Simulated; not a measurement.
# The valence band of EuO as photoemission sees it, part 2 of 3

What would valence photoemission of EuO look like, and what sets its shape?

DFT, PBE, plane-wave PAW, default files, scalar-relativistic (the session's first sound run).

So far, pressure (GPa): step 2 (self-consistent run, DOS and bands) -4.10.

## 3. With spin–orbit coupling

This step: DFT, PBE, plane-wave PAW, default files, with spin-orbit coupling.

Spin–orbit coupling splits and shifts levels of heavy atoms, so the bands are solved again with spinors.

The input, input.yaml:

```yaml
crystal:
  lattice:
    - [0.0, 2.57195, 2.57195]
    - [2.57195, 0.0, 2.57195]
    - [2.57195, 2.57195, 0.0]
  atoms:
    - { symbol: Eu, position: [0.0, 0.0, 0.0], spin: 7.0, spin_axis: [0, 0, 1] }
    - { symbol: O, position: [0.5, 0.5, 0.5] }
magnetization:
  noncollinear: true
  spin_orbit: true
kpoints:
  mp_grid: { grid: [10, 10, 10] }
  band_path:
    path:
      - [[0.0, 0.0, 0.0], [0.5, 0.0, 0.5], [0.625, 0.25, 0.625]]
      - [[0.375, 0.375, 0.75], [0.0, 0.0, 0.0], [0.5, 0.5, 0.5], [0.5, 0.25, 0.75], [0.5, 0.0, 0.5]]
    npoints: 15
scf:
  occupations: { method: fermi_dirac, width: 0.02 }
  n_extra_bands: 16
hamiltonian:
  xc: pbe
  pseudopotentials: { kind: paw_fr }
output:
  forces: true
  stress: true
  dos:
    projected: true
    de: 0.05
    e_range: [-36, 12]
    nscf_kmesh: { grid: [16, 16, 16] }
    method: { smearing: { sigma: 0.08, scheme: gaussian } }
  fatbands: true
```

Launch:

```
> dft run input.yaml --threads 2 --pin off --max-ram 4096MiB --backend cpu --events-out ev --progress --plain --runs-dir out
```

Numbers of over 12 decimals in the logs are rounded to 6 here.

The program printed:

```text
Warning: output.stress: scf.convergence.dr2_threshold = 1e-7 eV (the SCF's general default) is looser than the 2e-10 eV advised for a printed stress (1e-10 eV for each atom of the cell: 2). What an SCF threshold leaves in a stress goes as its square root, and in the free energy as the threshold itself, and one threshold admits the most on a small cell: [figures from the program's tests cut] Set scf.convergence.dr2_threshold to 2e-10 eV or tighter. The threshold is an SCF's pass mark: one that does not reach it within its budget of iterations ends unconverged, or closes short of it on a stop that the run arms, and scf.convergence.dr2_threshold's page says what that costs each kind of run
[...]
Crystal: 2 atoms, lattice volume = 34.027 Å³
Basis set: ecut = 420 eV, 645 PW (Γ), exchange–correlation on 50×50×50 points (8 copies of the dense FFT grid, shifted against one another)
Bands: 39, of which v1, the nominal top of the filled ones, is band 23 counted from 1 (22 counted from 0)
Symmetry: 8 space group operations + 8 with time reversal
[...]
k-points: 102 of 1000 (time reversal used)
Projection manifold: j_resolved (fully-relativistic pseudo-atomic orbitals)
[...]
Starting moments: Σ|m| = 7 μB on 1 of 2 sites
[...]
SCF iter   1: F=—  HF=-9345.257269 eV  |F-HF|=—  |Δ(HF+E_count)|=         —  Δρ=5.68e-1  dr2=6.20e0  dr2_m=2.52e1  ethr=3.10e-3  |M|=6.90e0 ∫|m|=7.08e0 μB  |m|>n=0.0e0 m-floor=0.0e0 τ_xc=0.0e0 mc-row=0.0e0  β_m=1.00  ⟨swp⟩=5.7  Hψ=18153  notcnv=0  defer=82
[...]
spin=Noncollinear: Kerker preconditioning applied to the charge; magnetization (m_x, m_y, m_z) channels mix plain (no charge-response kernel on spin).
SCF iter   2: F=—  HF=-9338.683656 eV  |F-HF|=—  |Δ(HF+E_count)|=    6.57e0  Δρ=6.65e-2  dr2=1.58e0  dr2_m=3.45e-1  ethr=3.10e-3  |M|=6.90e0 ∫|m|=7.06e0 μB  |m|>n=3.5e-3 m-floor=3.5e-3 τ_xc=7.6e-4 mc-row=3.5e-3  β_m=1.00  ⟨swp⟩=3.0  Hψ=10972  notcnv=0  defer=829
[...]
SCF iter   9: F=—  HF=-9346.010599 eV  |F-HF|=—  |Δ(HF+E_count)|=   2.71e-1  Δρ=4.82e-3  dr2=3.18e-3  dr2_m=1.83e-3  ethr=1.64e-5  |M|=6.89e0 ∫|m|=7.07e0 μB  |m|>n=0.0e0 m-floor=0.0e0 τ_xc=1.5e-3 mc-row=0.0e0  β_m=0.30  ⟨swp⟩=4.7  Hψ=7570  notcnv=0  defer=1006
[...]
spin-set hold released at iteration 9 (site moments contracting): the magnetisation degrees of freedom join the quasi-Newton model from the next iteration; the mixer history was flushed
SCF iter  10: F=—  HF=-9346.145506 eV  |F-HF|=—  |Δ(HF+E_count)|=   1.35e-1  Δρ=3.62e-3  dr2=3.86e-3  dr2_m=4.39e-4  ethr=1.38e-5  |M|=6.91e0 ∫|m|=7.09e0 μB  |m|>n=0.0e0 m-floor=0.0e0 τ_xc=1.5e-3 mc-row=0.0e0  β_m=0.65  ⟨swp⟩=2.6  Hψ=6285  notcnv=0  defer=997
[...]
SCF iter  18: F=-9346.279138 eV  HF=-9346.279138 eV  |F-HF|=1.52e-9  |Δ(HF+E_count)|=   6.82e-8  Δρ=7.17e-6  dr2=5.41e-9  dr2_m=4.01e-9  ethr=4.35e-10  |M|=6.92e0 ∫|m|=7.11e0 μB  |m|>n=0.0e0 m-floor=0.0e0 τ_xc=1.6e-3 mc-row=0.0e0  ⟨swp⟩=12.7  Hψ=27174  notcnv=0
SCF 1 converged in 18 iterations: F = -9346.279138 eV  dr2 = 5.41e-9
[...]
NSCF: frozen V_eff on 92 k-points
[...]
SCF converged after 18 iterations
Magnetization: |M| = 6.9210 μB,  M = (+0.0000, +0.0000, +6.9210) μB
Absolute magnetization: 7.1092 μB (∫|m|, with the PAW one-centre terms)
  site 0: m = (-0.0000, +0.0000, +6.5601) μB, |m| = 6.5601 μB  (R = 1.06 Å)
  site 1: m = (-0.0000, +0.0000, -0.0776) μB, |m| = 0.0776 μB  (R = 1.06 Å)
Free energy (F): -9346.279138 eV
[...]
Internal energy: -9346.277605 eV  (E = F + TS)
E sigma→0 (E₀):  -9346.278371 eV
Entropy (-TS):   -0.001533 eV (-0.766 meV/atom)
Fermi energy:    14.134816 eV
[...]
--- Stress (GPa, compression-positive) ---
       -4.648770       0.000000       0.000000
        0.000000      -4.648770       0.000000
        0.000000      -0.000000      -4.401042
  P = ⅓ Tr σ = -4.5662 GPa (-45.662 kbar)
--- Band table (eV; the first three rows and the last of 102) ---
  k-point 0: bands = [... 19 lower, 13.7909, 13.8616, 14.0775, 14.1193, 14.2674, 14.7380, 15.6522, 15.6849, ... 12 higher]
  k-point 1: bands = [... 19 lower, 13.8393, 13.9638, 14.0424, 14.1676, 14.3035, 15.2089, 15.7156, 15.9040, ... 12 higher]
  k-point 2: bands = [... 19 lower, 13.8165, 13.8913, 13.9463, 14.0868, 15.4042, 15.8199, 16.2324, 16.4106, ... 12 higher]
  k-point 101: bands = [... 19 lower, 13.6688, 13.6881, 13.7925, 13.8427, 13.8653, 14.2285, 17.4682, 18.1065, ... 12 higher]
```

It took 2.8 min on 2 threads of Arm Neoverse N1, shared host; peak memory 0.68 GiB.

This step gave:

```yaml
free_energy: -9346.2791 eV
energy_at_zero_smearing: -9346.2784 eV
smearing_term_ts: 0.001533 eV
fermi_energy: 14.13 eV
magnetization: 6.921 μB
absolute_magnetization: 7.109 μB
symmetry_operations: 8
pressure: -4.566 GPa
share_of_occupied_states_in_no_projected_shell: 0.0015 of the occupied states in the window
dos_at_the_fermi_level: 1.420 states/eV/cell
```

Electronic bands along the path, in eV, zero at the Fermi level; # counts the bands kept:

| point | #10 | #11 | #12 | #13 | #14 | #15 | #16 | #17 |
| --- | --- | --- | --- | --- | --- | --- | --- | --- |
| Γ | -0.34 | -0.27 | -0.05 | -0.01 | 0.14 | 0.61 | 1.52 | 1.55 |
| 0.53 of the way | -0.46 | -0.23 | -0.12 | -0.07 | 0.11 | 0.63 | 1.81 | 2.72 |
| X | -0.53 | -0.29 | -0.28 | -0.25 | -0.09 | -0.08 | 3.33 | 3.79 |
| 0.47 of the way | -0.53 | -0.29 | -0.25 | -0.12 | 0.01 | 0.07 | 3.63 | 3.75 |
| U | -0.49 | -0.30 | -0.25 | -0.18 | 0.66 | 1.15 | 3.51 | 3.64 |
| jump to K | -0.48 | -0.34 | -0.27 | -0.22 | 0.66 | 1.14 | 3.59 | 3.64 |
| 0.47 of the way | -0.44 | -0.25 | -0.23 | -0.16 | 1.68 | 2.04 | 2.35 | 3.07 |
| Γ | -0.34 | -0.27 | -0.05 | -0.01 | 0.14 | 0.61 | 1.52 | 1.55 |
| 0.47 of the way | -0.32 | -0.27 | -0.21 | -0.07 | 1.68 | 1.80 | 2.15 | 2.64 |
| L | -0.38 | -0.34 | -0.24 | -0.17 | 2.17 | 2.99 | 3.49 | 3.84 |
| 0.53 of the way | -0.45 | -0.33 | -0.26 | -0.20 | 2.04 | 2.38 | 2.59 | 2.79 |
| W | -0.50 | -0.30 | -0.27 | -0.24 | 1.80 | 1.81 | 2.23 | 2.26 |
| 0.53 of the way | -0.52 | -0.28 | -0.25 | -0.18 | 0.18 | 0.39 | 3.63 | 3.78 |
| X | -0.53 | -0.29 | -0.28 | -0.25 | -0.09 | -0.08 | 3.33 | 3.79 |

Of the projections kept (Eu s, Eu d, Eu f, O s, O p, not projected), the largest for each band there; the rest of the weight can lie on other orbitals:

| point | #10 | #11 | #12 | #13 | #14 | #15 | #16 | #17 |
| --- | --- | --- | --- | --- | --- | --- | --- | --- |
| Γ | Eu f 0.98 | Eu f 1.00 | Eu f 0.90 | Eu f 0.87 | Eu f 0.89 | Eu s 0.74 | Eu d 1.00 | Eu d 1.00 |
| X | Eu f 0.99 | Eu f 0.99 | Eu d 1.00 | Eu f 0.99 | Eu f 0.92 | Eu f 0.92 | Eu d 0.68 | Eu f 0.98 |
| U | Eu f 0.95 | Eu f 0.99 | Eu f 0.98 | Eu f 0.98 | Eu d 0.58 | Eu d 0.83 | Eu f 0.70 | Eu d 0.80 |
| K | Eu f 0.98 | Eu f 1.00 | Eu f 1.00 | Eu f 0.86 | Eu d 0.56 | Eu d 0.83 | Eu f 0.65 | Eu d 0.79 |
| Γ | Eu f 0.98 | Eu f 1.00 | Eu f 0.90 | Eu f 0.87 | Eu f 0.89 | Eu s 0.74 | Eu d 1.00 | Eu d 1.00 |
| L | Eu f 1.00 | Eu f 1.00 | Eu f 1.00 | Eu f 0.99 | Eu d 0.56 | Eu d 0.61 | Eu f 0.85 | Eu f 0.98 |

The DOS has structure finer than the step of the table below, so its rows give means over 1 eV, whole bins alone (the curve runs from -24.5 to 4.22 eV). Peaks (eV: height): total -22.7: 4.12, -22.0: 3.76, -4.3: 4.79, -0.3: 12.7; Eu 4f -0.3: 12.3; O 2p -4.3: 3.93; Eu 5d -4.8: 0.775, 2.0: 1.10, 2.9: 1.35, 3.4: 1.25; Eu 6s -5.3: 0.197, 2.7: 0.171, 2.9: 0.166, 3.4: 0.180.

* holds the states left over by the projection beside any projected weight of its own. The DOS by E, zero at the Fermi level; means over each step; 7 of 8 lines; values in states/eV/cell:

| E (eV) | total | Eu 4f | O 2p | Eu 5d | Eu 6s | Eu 6p* | O 2s |
| --- | --- | --- | --- | --- | --- | --- | --- |
| -23 | 0.851 | 4.9e-4 | 0.00633 | 0.0218 | 0.00778 | 0 | 0.0260 |
| -22 | 1.14 | 6.5e-4 | 0.00864 | 0.0254 | 0.0133 | 0 | 0.0389 |
| -21 | 0.00712 | 0 | 4.2e-5 | 1.1e-5 | 8.6e-5 | 0 | 8.0e-5 |
| -20 | 1.35 | 0.00328 | 0.00951 | 0.0942 | 0.0345 | 0 | 0.424 |
| -19 | 0.875 | 0.00168 | 0.00632 | 0.0798 | 0.0402 | 0 | 0.370 |
| -18 | 1.37 | 0.00262 | 0.0173 | 0.0581 | 0.0122 | 0 | 0.338 |
| -17 | 1.86 | 0.00349 | 0.0225 | 0.0387 | 0.00506 | 0 | 0.331 |
| -16 | 0.547 | 0.00130 | 0.00328 | 0.00655 | 4.8e-4 | 0 | 0.131 |
| -15 | 0 | 0 | 0 | 0 | 0 | 0 | 0 |
| -14 | 0 | 0 | 0 | 0 | 0 | 0 | 0 |
| -13 | 0 | 0 | 0 | 0 | 0 | 0 | 0 |
| -12 | 0 | 0 | 0 | 0 | 0 | 0 | 0 |
| -11 | 0 | 0 | 0 | 0 | 0 | 0 | 0 |
| -10 | 0 | 0 | 0 | 0 | 0 | 0 | 0 |
| -9 | 0 | 0 | 0 | 0 | 0 | 0 | 0 |
| -8 | 0 | 0 | 0 | 0 | 0 | 0 | 0 |
| -7 | 0 | 0 | 0 | 0 | 0 | 0 | 0 |
| -6 | 0.343 | 0.00319 | 0.213 | 0.0861 | 0.0357 | 0.00317 | 0.00104 |
| -5 | 2.88 | 0.0429 | 2.18 | 0.479 | 0.124 | 0.0396 | 0.00807 |
| -4 | 2.78 | 0.0823 | 2.32 | 0.270 | 0.0110 | 0.0950 | 0.00472 |
| -3 | 2.2e-5 | 0 | 2.0e-5 | 0 | 0 | 1.0e-6 | 0 |
| -2 | 1.4e-4 | 0 | 0 | 1.3e-4 | 0 | 0 | 0 |
| -1 | 2.92 | 2.72 | 0.0107 | 0.182 | 0.00167 | 0.00426 | 0.00116 |
| 0 | 4.36 | 4.06 | 0.0680 | 0.201 | 0.0123 | 0.00825 | 0.00642 |
| 1 | 0.766 | 0.0888 | 0.0730 | 0.528 | 0.0483 | 0.0126 | 0.0153 |
| 2 | 1.29 | 0.112 | 0.171 | 0.843 | 0.105 | 0.0289 | 0.0321 |
| 3 | 1.72 | 0.284 | 0.166 | 1.01 | 0.149 | 0.0577 | 0.0587 |

This run's widths, added to any smearing of the DOS itself: Gaussian 0.15 eV, Lorentzian 0.2 eV plus 0.08 an eV of depth. Intensity against binding energy, zero at the Fermi level; values in % of the maximum within 13 eV:

| binding energy (eV) | 21.2 eV | 40.8 eV | 1486.7 eV | 5414.7 eV | 5950 eV |
| --- | --- | --- | --- | --- | --- |
| -1 | 1.07 | 2.19 | 1.75 | 2.34 | 2.47 |
| 0 | 12.9 | 35.1 | 36.5 | 37.4 | 37.6 |
| 1 | 13.3 | 25.7 | 25.8 | 28.4 | 28.8 |
| 2 | 3.27 | 4.25 | 1.75 | 2.74 | 2.94 |
| 3 | 8.13 | 8.65 | 0.899 | 2.24 | 2.50 |
| 4 | 77.2 | 78.9 | 2.96 | 7.82 | 8.63 |
| 5 | 69.8 | 67.9 | 2.76 | 10.1 | 11.4 |
| 6 | 15.3 | 14.7 | 0.855 | 4.00 | 4.61 |
| 7 | 3.51 | 3.73 | 0.367 | 2.26 | 2.66 |
| 8 | 1.60 | 1.96 | 0.306 | 2.31 | 2.74 |
| 9 | 0.928 | 1.38 | 0.311 | 2.67 | 3.18 |
| 10 | 0.608 | 1.18 | 0.349 | 3.26 | 3.90 |
| 11 | 0.430 | 1.18 | 0.424 | 4.18 | 5.01 |
| 12 | - | 1.34 | 0.552 | 5.65 | 6.77 |
| 13 | - | 1.73 | 0.781 | 8.19 | 9.82 |
| 14 | - | 2.59 | 1.24 | 13.3 | 15.9 |
| 15 | - | 4.87 | 2.42 | 26.2 | 31.4 |
| 16 | - | 12.6 | 6.41 | 69.9 | 83.8 |
| 17 | - | 23.1 | 11.7 | 128 | 154 |
| 18 | - | 21.4 | 10.9 | 116 | 139 |
| 19 | - | 17.9 | 9.17 | 93.7 | 112 |
| 20 | - | 15.6 | 8.04 | 82.7 | 99.0 |
| 21 | - | 11.1 | 5.64 | 62.2 | 74.6 |
| 22 | - | 14.6 | 7.33 | 85.0 | 102 |
| 23 | - | 11.0 | 5.49 | 64.1 | 77.0 |
| 24 | - | 4.82 | 2.41 | 27.8 | 33.5 |

Spectra as before, but with a recipe of its own (widths, and in some runs the light), which changes peak heights and what is resolved: Gaussian 0.15 eV, Lorentzian 0.2 eV plus 0.08 times the binding energy, unpolarised light, analyser at 90°, Fermi edge at 77 K; some photon energies differ too.

Side by side:

| quantity | this run | base run | difference |
| --- | --- | --- | --- |
| DOS at the Fermi level (states/eV/cell) | 1.4199 | 1.0612 | 0.359 |

## 4. With a Hubbard U

This step: DFT, PBE+U, plane-wave PAW, default files, scalar-relativistic.

Semilocal functionals spread d and f electrons too much; a Hubbard U localises them.

The input, input.yaml:

```yaml
crystal:
  lattice:
    - [0.0, 2.57195, 2.57195]
    - [2.57195, 0.0, 2.57195]
    - [2.57195, 2.57195, 0.0]
  atoms:
    - { symbol: Eu, position: [0.0, 0.0, 0.0], spin: 7.0 }
    - { symbol: O, position: [0.5, 0.5, 0.5] }
magnetization:
  spin_polarized: true
kpoints:
  mp_grid: { grid: [10, 10, 10] }
  band_path:
    path:
      - [[0.0, 0.0, 0.0], [0.5, 0.0, 0.5], [0.625, 0.25, 0.625]]
      - [[0.375, 0.375, 0.75], [0.0, 0.0, 0.0], [0.5, 0.5, 0.5], [0.5, 0.25, 0.75], [0.5, 0.0, 0.5]]
    npoints: 15
scf:
  occupations: { method: fermi_dirac, width: 0.02 }
  n_extra_bands: 8
hamiltonian:
  xc: pbe
  pseudopotentials: { kind: paw }
  hubbard: [{ species: Eu, l: f, u_eff: 6 }]
output:
  forces: true
  stress: true
  dos:
    projected: true
    de: 0.05
    e_range: [-36, 12]
    nscf_kmesh: { grid: [16, 16, 16] }
  fatbands: true
```

The program printed:

```text
[...]
O: projections on atomic orbitals take those of the free atom [He] 2s2 2p4, of charge +0.00 (hamiltonian.pseudopotentials.projection_atoms); the dataset's partial waves leave at most 1.9e-8 of an orbital's norm unspanned inside its sphere
[...]
Crystal: 2 atoms, lattice volume = 34.027 Å³
Basis set: ecut = 420 eV, 645 PW (Γ), exchange–correlation on 50×50×50 points (8 copies of the dense FFT grid, shifted against one another)
Bands: 22, of which v1, the nominal top of the filled ones, is band 12 counted from 1 (11 counted from 0)
Symmetry: 48 space group operations
[...]
k-points: 47 of 1000
[...]
SCF iter   1: F=—  HF=-9336.139285 eV  |F-HF|=—  |Δ(HF+E_count)|=         —  Δρ=7.83e-2 (↑7.83e-2 ↓7.15e-2)  dr2=6.33e0  dr2_m=4.32e-1  M=6.994 μB ∫|m|=7.050 μB  β_m=0.30  ethr=3.10e-3  ⟨swp⟩=5.9  Hψ=8801  notcnv=0
[...]
SCF iter   7: F=—  HF=-9336.555567 eV  |F-HF|=—  |Δ(HF+E_count)|=   3.62e-4  Δρ=7.62e-4 (↑7.62e-4 ↓1.61e-4)  dr2=2.02e-4  dr2_m=3.82e-5  M=7.000 μB ∫|m|=7.194 μB  β_m=0.62  ethr=6.54e-7  ⟨swp⟩=2.3  Hψ=3561  notcnv=0
Bands: 20, of which v1, the nominal top of the filled ones, is band 12 counted from 1 (11 counted from 0)
[...]
iter 1 solved again at ethr=1.23e-6 eV; its pass at ethr=4.35e-6 eV (dr2=2.84e-4 eV) is discarded
SCF iter   1: F=—  HF=-9336.555598 eV  |F-HF|=—  |Δ(HF+E_count)|=         —  Δρ=1.00e-3 (↑1.00e-3 ↓1.58e-4)  dr2=3.27e-4  dr2_m=6.89e-5  M=7.000 μB ∫|m|=7.194 μB  ethr=1.23e-6  ⟨swp⟩=2.1  Hψ=14385  notcnv=0
iteration 1: the SCF starts in the orbital order of the open f shells that the search before it chose, by its bands or by converging an SCF in each of two, with that order's moments; no other order was found more than 0.2 meV higher (one found slightly lower counts as degenerate)
[...]
SCF iter   2: F=—  HF=-9336.556062 eV  |F-HF|=—  |Δ(HF+E_count)|=   4.65e-4  Δρ=1.78e-3 (↑1.78e-3 ↓3.87e-4)  dr2=1.33e-3  dr2_m=1.76e-4  M=7.000 μB ∫|m|=7.196 μB  β_m=0.30  ethr=1.23e-6  ⟨swp⟩=2.7  Hψ=4019  notcnv=0
[...]
SCF iter   6: F=-9336.555537 eV  HF=-9336.555537 eV  |F-HF|=1.63e-9  |Δ(HF+E_count)|=   2.82e-7  Δρ=6.20e-6 (↑3.22e-6 ↓6.20e-6)  dr2=4.18e-9  dr2_m=6.22e-9  M=7.000 μB ∫|m|=7.195 μB  ethr=2.82e-10  ⟨swp⟩=5.9  Hψ=8313  notcnv=0
SCF 1 converged in 6 iterations: F = -9336.555537 eV  dr2 = 4.18e-9
[...]
SCF converged after 13 iterations (7 of them in the search for the orbital order of the open f shells)
Magnetization: 7.0000 μB (15.0000 up, 8.0000 down)
Absolute magnetization: 7.1951 μB (∫|ρ↑−ρ↓|, with the PAW one-centre terms)
[...]
Per-site moments (μB) at R_I (Å): [(6.754117, 1.060929), (-0.084432, 1.060929)]
Free energy (F): -9336.555537 eV
[...]
Internal energy: -9336.555536 eV  (E = F + TS)
E sigma→0 (E₀):  -9336.555537 eV
Entropy (-TS):   -0.000001 eV (-0.000 meV/atom)
Fermi energy:    12.822441 eV
[...]
--- Stress (GPa, compression-positive) ---
        1.710802      -0.000000      -0.000000
        0.000000       1.710802       0.000000
        0.000000       0.000000       1.710802
  P = ⅓ Tr σ = 1.7108 GPa (17.108 kbar)
--- Band table (eV; the first three rows and the last of 94) ---
  k-point 0 ↑: bands = [... 8 lower, 11.4308, 11.9027, 11.9027, 11.9027, 12.6766, 12.6766, 12.6766, 13.9003, ... 4 higher]
  k-point 1 ↑: bands = [... 8 lower, 11.4458, 11.8688, 11.8688, 11.9036, 12.4862, 12.5518, 12.5518, 14.4380, ... 4 higher]
  k-point 2 ↑: bands = [... 8 lower, 11.4875, 11.7907, 11.7907, 11.9061, 12.2091, 12.2891, 12.2891, 15.6162, ... 4 higher]
  k-point 46 ↓: bands = [... 8 lower, 15.7879, 17.6530, 19.4631, 22.0292, 22.1645, 22.2328, 22.4454, 22.4696, ... 4 higher]
Occupation matrices written to <dir>
```

The job ended after 22 s (2 threads; peak memory 0.39 GiB).

Numbers from this step:

```yaml
free_energy: -9336.5555 eV
fermi_energy: 12.82 eV
gap_by_band_count: 0.2903 eV
magnetization: 7.000 μB
absolute_magnetization: 7.195 μB
site_moments: 6.754, -0.08443 μB
symmetry_operations: 48
pressure: 1.711 GPa
share_of_occupied_states_in_no_projected_shell: 0.0013 of the occupied states in the window
dos_at_the_fermi_level: 0 states/eV/cell
```

The electronic bands at the labelled points (eV, zero at the Fermi level; # counts the bands kept):

| point | up #8 | up #9 | up #10 | up #11 | down #1 | down #2 | down #3 | down #4 |
| --- | --- | --- | --- | --- | --- | --- | --- | --- |
| Γ | -0.15 | -0.15 | -0.15 | 1.07 | -2.41 | -2.41 | -2.41 | 1.90 |
| 0.53 of the way | -0.91 | -0.38 | -0.38 | 1.30 | -3.65 | -2.49 | -2.49 | 2.03 |
| X | -0.97 | -0.38 | -0.38 | 0.14 | -2.49 | -2.37 | -2.37 | 1.03 |
| 0.47 of the way | -0.97 | -0.71 | -0.48 | 0.73 | -2.62 | -2.52 | -2.52 | 1.41 |
| U | -1.00 | -0.96 | -0.71 | 1.98 | -3.24 | -2.92 | -2.58 | 2.58 |
| jump to K | -1.00 | -0.96 | -0.71 | 1.98 | -3.24 | -2.92 | -2.58 | 2.58 |
| 0.47 of the way | -0.83 | -0.83 | -0.68 | 3.12 | -3.95 | -3.39 | -2.64 | 3.66 |
| Γ | -0.15 | -0.15 | -0.15 | 1.07 | -2.41 | -2.41 | -2.41 | 1.90 |
| 0.47 of the way | -0.69 | -0.62 | -0.62 | 3.15 | -3.53 | -2.98 | -2.98 | 3.72 |
| L | -0.95 | -0.92 | -0.92 | 3.68 | -4.50 | -3.57 | -3.57 | 4.34 |
| 0.53 of the way | -0.94 | -0.93 | -0.88 | 3.53 | -3.84 | -3.15 | -3.03 | 4.15 |
| W | -0.98 | -0.94 | -0.84 | 3.26 | -3.53 | -2.59 | -2.59 | 3.85 |
| 0.53 of the way | -0.98 | -0.80 | -0.60 | 1.15 | -2.92 | -2.53 | -2.49 | 1.76 |
| X | -0.97 | -0.38 | -0.38 | 0.14 | -2.49 | -2.37 | -2.37 | 1.03 |

Of the projections kept (Eu s, Eu d, Eu f, O s, O p, not projected), the largest for each band there; the rest of the weight can lie on other orbitals:

| point | up #8 | up #9 | up #10 | up #11 | down #1 | down #2 | down #3 | down #4 |
| --- | --- | --- | --- | --- | --- | --- | --- | --- |
| Γ | Eu f 0.66 | Eu f 0.66 | Eu f 0.66 | Eu s 0.73 | O p 0.95 | O p 0.95 | O p 0.95 | Eu s 0.74 |
| X | Eu f 1.00 | Eu f 0.73 | Eu f 0.73 | Eu d 1.00 | O p 0.92 | O p 0.94 | O p 0.94 | Eu d 1.00 |
| U | Eu f 0.92 | Eu f 0.99 | Eu f 0.88 | Eu d 0.77 | O p 0.79 | O p 0.86 | O p 0.85 | Eu d 0.86 |
| K | Eu f 0.92 | Eu f 0.99 | Eu f 0.88 | Eu d 0.77 | O p 0.79 | O p 0.86 | O p 0.85 | Eu d 0.86 |
| Γ | Eu f 0.66 | Eu f 0.66 | Eu f 0.66 | Eu s 0.73 | O p 0.95 | O p 0.95 | O p 0.95 | Eu s 0.74 |
| L | Eu f 1.00 | Eu f 0.99 | Eu f 1.00 | Eu d 0.57 | O p 0.61 | O p 0.78 | O p 0.78 | Eu d 0.60 |

Maxima picked by a test of local sharpness, so broad peaks and shoulders can be missing; peaks within 0.45 eV of a curve's cut are left out. Valence peaks, by row:

| photon energy (eV) | binding energy (eV) | height (% of the maximum within 13 eV) | main shell | its share (%) |
| --- | --- | --- | --- | --- |
| 21.2 | 3.15 | 100 | O 2p | 86.78 |
| 21.2 | 1 | 32.6 | Eu 4f | 75.73 |
| 150 | 3.1 | 13.68 | O 2p | 72.36 |
| 150 | 1 | 100 | Eu 4f | 99.37 |
| 1487 | 18.45 | 19.19 | Eu 5p | 85.97 |
| 1487 | 16.1 | 19.96 | Eu 5p | 85.52 |
| 1487 | 3.1 | 6.251 | Eu 4f | 59.26 |
| 1487 | 1 | 100 | Eu 4f | 99.46 |
| 5950 | 18.45 | 283.4 | Eu 5p | 94.81 |
| 5950 | 16.1 | 293.2 | Eu 5p | 94.82 |
| 5950 | 3.25 | 16.43 | Eu 5d | 56.65 |
| 5950 | 1 | 100 | Eu 4f | 96.68 |
| 9252 | 18.45 | 687.1 | Eu 5p | 95.86 |
| 9252 | 16.05 | 710.3 | Eu 5p | 96.05 |
| 9252 | 3.35 | 27.17 | Eu 5d | 54.23 |
| 9252 | 1 | 100 | Eu 4f | 93.87 |

Spectra as before, but with a recipe of its own (widths, and in some runs the light), which changes peak heights and what is resolved: Gaussian 0.45 eV, Lorentzian 0.1 eV plus 0.05 times the binding energy, linear light, analyser at 10°, Fermi edge at 300 K; some photon energies differ too.

Side by side:

| quantity | this run | base run | difference |
| --- | --- | --- | --- |
| DOS at the Fermi level (states/eV/cell) | 0 | 1.0612 | -1.06 |

(Part 2 of 3 ends here.)

[Logs are printed without paths, hosts, clocks, repeated set-up lines and the standing remarks that a program may print on its own settings, such as how far it seeks lower states.]

[Hosts, paths, dates, database ids (printed as entryN), source tags and the programs' standing remarks are cut or masked in the printed files.]

[Maps of the electrostatic potential energy from the program leave out the sawtooth potential of an applied field or a dipole correction, so their vacuum need not be flat; work functions include it.]

[Peak lists hold at most the 14 tallest peaks of each spectrum; further lines can be left out.]
